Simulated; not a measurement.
## Cu2O (Cuprite, Pn-3m): ε0 against volume, fitted and tested on a withheld row

The database entry behind the starting cell differs from later determinations by our own check (0.1 to 0.3 % short, probably kX units), so it need not match the best structure at ambient conditions.

System: Cu2O (Cuprite, Pn-3m), 2 O and 4 Cu in the cell. From the study “Cu2O (Cuprite, Pn-3m): zone-centre modes under pressure”.

Method: DFT LDA, scalar-relativistic, plane waves, PAW; PAW set soft_1. Settings shared by all rows: cutoff 420 eV. The PAW files were made for PBE; the program adapts parts of them to the functional of the run, but their partial waves stay those of PBE, an approximation that was not tested in this session. Only the zone centre was solved, so an instability at another wavevector cannot show here.

Each row is one cell with its response, relaxed at fixed volume as far as symmetry leaves anything free; energies are extrapolated to zero smearing, and E0 is that at rest; shape and atoms are relaxed in each cell where symmetry leaves them free.

Computed values, one withheld:

| volume (Å³/atom) | ε0 |
| --- | --- |
| 10.836 | ? |
| 11.077 | 13.341 |
| 11.318 | 12.498 |
| 11.558 | 11.855 |
| 11.799 | 11.334 |
| 11.92 | 11.112 |
| 12.04 | 10.897 |
| 12.281 | 10.559 |
| 12.522 | 10.271 |
| 12.762 | 10.028 |

**Question.** Choose a law, fit it, and give the withheld ε0 (volume = 10.836 Å³/atom).

**Law.** No simple law fixes how ε0 follows the volume; over a few percent its logarithm is smooth, so a cubic in u = ln(V/11.92) is fitted. In symbols, ln ε0 = c0 + c1 u + c2 u² + c3 u³.

**Fit.** Least squares on 9 rows gives c0 = 2.40742, c1 = -1.87914, c2 = 6.96477 and c3 = -19.8015.

| volume (Å³/atom) | ln ε0 | computed | fit | computed − fit |
| --- | --- | --- | --- | --- |
| 11.077 | 2.5908 | 13.341 | 13.3369 | 0.0041 |
| 11.318 | 2.5256 | 12.498 | 12.5067 | -0.0087 |
| 11.558 | 2.4727 | 11.855 | 11.8530 | 0.0020 |
| 11.799 | 2.4278 | 11.334 | 11.3287 | 0.0053 |
| 11.92 | 2.4080 | 11.112 | 11.1053 | 0.0067 |
| 12.04 | 2.3885 | 10.897 | 10.9056 | -0.0086 |
| 12.281 | 2.3570 | 10.559 | 10.5595 | -0.0005 |
| 12.522 | 2.3293 | 10.271 | 10.2715 | -0.0005 |
| 12.762 | 2.3054 | 10.028 | 10.0273 | 0.0007 |

At u = 0 the slope d ln ε0 / d ln V is -1.88, so ε0 falls as the cell expands.

**Prediction.** At volume = 10.836 Å³/atom, the fit gives ln ε0 = 2.6671, so the law predicts 14.3976. The computed value is 14.483, 0.0854 above the prediction (0.6 % of it). The row lies beyond the fitted rows, so this is an extrapolation.

So the prediction fails: the law follows the fitted rows but not this one.

Wall times in the study that this comes from, which may hold more runs than are used here (LDA, Cu2O, 6 atoms, cutoff 420 eV), all on 8 threads of AMD EPYC 7B13 (Zen 3), shared host:

| run | k-mesh | runs | wall time |
| --- | --- | --- | --- |
| cell relaxation | 6×6×6 | 1 | 3.7 s |
| cell relaxation | 8×8×8 | 2 | 2.4 to 4.4 s each |
| DFPT phonons and Raman tensors | 8×8×8 | 1 | 4 min |
| SCF | 8×8×8 | 9 | 1.2 to 1.5 s each |
| DFPT phonons | 8×8×8 | 9 | 54 to 61 s each |

[Hosts, paths, dates, database ids (printed as entryN), source tags and the programs' standing remarks are cut or masked in the printed files.]
